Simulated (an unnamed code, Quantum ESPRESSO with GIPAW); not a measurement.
# BeF2: NMR parameters from first principles, part 2 of 2

What would the 19F NMR spectrum of BeF2 look like, and which site gives which line?

Quantum ESPRESSO with GIPAW; PBEsol.

So far. Step 3 (Magnetic response): In this run the largest span is that of F (site symmetry 2), with principal values 335.8, 339.0 and 391.7 ppm.

## (4) Quadrupolar couplings

Level of this step: DFT, PBEsol, plane-wave PAW, default files, scalar-relativistic, field gradients (unnamed code).

9Be has a quadrupole moment, which couples to the field gradient and broadens the lines. The gradient is a property of the ground-state density and needs no response; it is taken from a second code that counts the whole PAW charge. C_Q = eQV_zz/h, with Q = 0.05288 barn for 9Be.

This step: DFT, PBEsol, plane-wave PAW, default files (PAW set soft_2), scalar-relativistic, field gradients (unnamed code), on the same atoms.

Contents of input.yaml:

```yaml
crystal:
  lattice:
    - [4.9, 0.0, 0.0]
    - [-2.45, 4.2435244785, 0.0]
    - [0.0, 0.0, 5.38]
  atoms:
    - { symbol: F, position: [0.4204995391, 0.2102497695, 0.1666666667] }
    - { symbol: F, position: [0.2102497695, 0.7897502305, 0.8333333333] }
    - { symbol: F, position: [0.7897502305, 0.5795004609, 0.5] }
    - { symbol: F, position: [0.5795004609, 0.7897502305, 0.1666666667] }
    - { symbol: F, position: [0.7897502305, 0.2102497695, 0.8333333333] }
    - { symbol: F, position: [0.2102497695, 0.4204995391, 0.5] }
    - { symbol: Be, position: [0.0, 0.5, 0.6666666667] }
    - { symbol: Be, position: [0.5, 0.5, 0.3333333333] }
    - { symbol: Be, position: [0.5, 0.0, 0.0] }
kpoints:
  mp_grid: { grid: [4, 4, 3] }
scf:
  occupations: { method: fixed }
hamiltonian:
  xc: pbesol
output:
  forces: false
  stress: false
  efg: { quadrupole_moments_barn: { Be: 0.05288 } }
  write_density: true
  write_potential: true
  elf: true
  volumetric_format: npy
```

Run with:

```console
dft run input.yaml --threads 4 --pin off --max-ram 8192MiB --backend cpu --events-out ev --progress --plain --runs-dir out
```

Log:

```text
[... set-up, SCF cycles and energies left out ...]
--- PAW observables at the nuclei: V_zz in 10²¹ V/m², potentials from the cell's mean, atoms counted from 1 ---
  atom   1  F  V_zz =   +11.394607   η = 0.0665   by run symmetry: allowed
  atom   2  F  V_zz =   +11.394607   η = 0.0665   by run symmetry: allowed
  atom   3  F  V_zz =   +11.394607   η = 0.0665   by run symmetry: allowed
  atom   4  F  V_zz =   +11.394607   η = 0.0665   by run symmetry: allowed
  atom   5  F  V_zz =   +11.394607   η = 0.0665   by run symmetry: allowed
  atom   6  F  V_zz =   +11.394607   η = 0.0665   by run symmetry: allowed
  atom   7  Be V_zz =    +0.065229   η = 0.5454   by run symmetry: allowed   C_q = +0.0834 MHz
  atom   8  Be V_zz =    +0.065229   η = 0.5454   by run symmetry: allowed   C_q = +0.0834 MHz
  atom   9  Be V_zz =    +0.065229   η = 0.5454   by run symmetry: allowed   C_q = +0.0834 MHz
--- Band table (eV; the first three rows and the last of 8) ---
  k-point 0: bands = ["-23.2279", "-22.5830", "-22.5830", "-22.3751", "-22.3565", "-22.3565", "-7.0217", "-7.0217", "-5.9621", "-5.9242", "-5.7988", "-5.7988", "-4.1289", "-4.1041", "-4.1041", "-4.0665", "-3.0709", "-3.0536", "-3.0536", "-2.9158", "-2.9158", "-2.5376", "-2.5376", "-2.3860", "5.8012", "9.9925", "9.9925", "10.7589", "10.7589", "12.0186", "13.8711", "14.5737", "14.5737"]
  k-point 1: bands = ["-23.1301", "-22.8781", "-22.3851", "-22.3704", "-22.3615", "-22.3557", "-7.4805", "-6.4131", "-6.1605", "-6.1214", "-6.0360", "-5.2582", "-4.0491", "-3.9829", "-3.9243", "-3.7160", "-3.3978", "-3.3883", "-3.2337", "-3.2209", "-2.8053", "-2.5943", "-2.3537", "-2.3304", "6.6005", "8.3906", "10.7569", "11.2639", "11.4524", "12.1601", "13.4626", "13.4970", "13.6699"]
  k-point 2: bands = ["-23.1458", "-22.6660", "-22.5777", "-22.3758", "-22.3658", "-22.3632", "-7.1138", "-6.8773", "-6.0228", "-5.9443", "-5.7924", "-5.4630", "-4.3875", "-4.1199", "-3.9801", "-3.7081", "-3.4079", "-3.2417", "-3.1258", "-2.9444", "-2.9392", "-2.6124", "-2.5091", "-2.4003", "6.5163", "9.9359", "10.4178", "10.5279", "10.9745", "11.4520", "13.5446", "13.7563", "14.3739"]
  k-point 7: bands = ["-22.9917", "-22.8045", "-22.5938", "-22.3772", "-22.3739", "-22.3670", "-7.0893", "-6.5920", "-6.3874", "-5.9112", "-5.6070", "-5.4311", "-4.4250", "-4.2029", "-3.9038", "-3.6501", "-3.5044", "-3.3577", "-3.1210", "-2.9612", "-2.7899", "-2.7076", "-2.6302", "-2.4648", "8.3056", "9.6259", "9.8202", "10.3137", "11.3568", "11.8165", "12.3865", "12.6137", "13.5801"]

[the lines on potentials at the nuclei are left out]
```

The job ended after 0.84 s (4 threads of Arm Neoverse V2, shared host; peak memory 0.35 GiB).

gipaw.x (job efg) gives them too; on PAW files it lacks the augmentation charge of neighbouring atoms. V_zz in 10²¹ V/m²:

```csv
site,unnamed code,gipaw.x,"η_Q, first","η_Q, second"
F,11.395,11.603,0.07,0.07
Be,0.065,0.053,0.55,0.58
```

Among gradients over 0.05 the ratio is farthest from one on Be, by 18 %; the first column is used below.

Among nuclei of half-integer spin the second-order effect is largest for 9Be on Be (spin 3/2, C_Q 0.08 MHz): at 9.4 T it moves the centre of gravity of the MAS line by -0.060 ppm from δ_iso, and by a quarter of that at twice the field, by δ_Q = −(3/40)(C_Q/ν0)²(1 + η²/3)[I(I+1) − 3/4]/[I²(2I−1)²] × 10⁶ ppm with ν0 = 56.2 MHz.

## (5) From shieldings to shifts

A shielding is counted from the bare nucleus and a shift from a reference compound, with the opposite sign. A fitted line does better than one reference, as its slope takes up part of the functional's error.

To turn shieldings into shifts, lines fitted to measured solids are used. 19F: δ = (90.6 − σ) / 1.258, zero at CFCl3, fitted to 14 measured values, from BaF2, BaLiF3, CdF2, InF3, K3YF6, KF, LiF, MgF2 and NaF and others, with a scatter of 7.1 ppm r.m.s. (CaF2, LaF3 and ScF3 fall off this line, as semilocal functionals put their cations' empty d or f shells too low, and are left out), on σ without the shape term. Kinds of site that fitted badly were split off after the misses were seen, so the scatter is that of the points kept.

Covalently bonded atoms count as neighbours within 1.18 times the sum of their radii. Otherwise a cation's neighbours lie within 1.2 times its shortest bond (1.3 for large cations, each anion's radius taken off where they differ), and an anion's are the cations that count it.

```csv
site,atom no.,atoms in cell,surroundings,bonds (Å),δ_iso (ppm),C_Q (MHz),η_Q
F,1,6,bound to Be2,1.555,-210.7,-,-
Be,7,3,BeF4,1.555,-,0.08,0.55
```

Simulated spectrum: 19F MAS at 30 kHz, 23.5 T (941.8 MHz), lines broadened by 2 ppm; rigid lattice, with dipolar and J couplings left out. Lines over 1.5 % of the strongest (ppm: area): -178.8: 0.06, -210.7: 1.00, -242.5: 0.05. Spinning sidebands lie 31.9 ppm apart.

## (6) What came out

```json
{
 "19F shift": "-210.7 ppm",
 "9Be shielding without shape term": "99.83 ppm",
 "9Be size of C_Q": "0.08 MHz"
}
```

**Reading.** 19F has one site (bound to Be2), with isotropic shift -210.7 ppm. No sound run at another cutoff or mesh is at hand, so convergence rests on the f-sum rule and on experience with these files. This build of gipaw.x prints that it is not audited and that its numbers are no references by themselves. It also reports spline_ps as false although the input sets it; why was not traced.

[Banner, clock, file and message-heading lines were taken out of the pw.x and gipaw.x logs.]

[Logs are printed without paths, hosts, clocks, repeated set-up lines and the standing remarks that a program may print on its own settings, such as how far it seeks lower states.]

[Hosts, paths, dates, database ids (printed as entryN), source tags and the programs' standing remarks are cut or masked in the printed files.]

[Where no reference line passes its bar on scatter, no shift is given, so a measured shift of this compound may stand uncompared.]

[This study's Quantum ESPRESSO runs used a patched development version (8.0dev).]
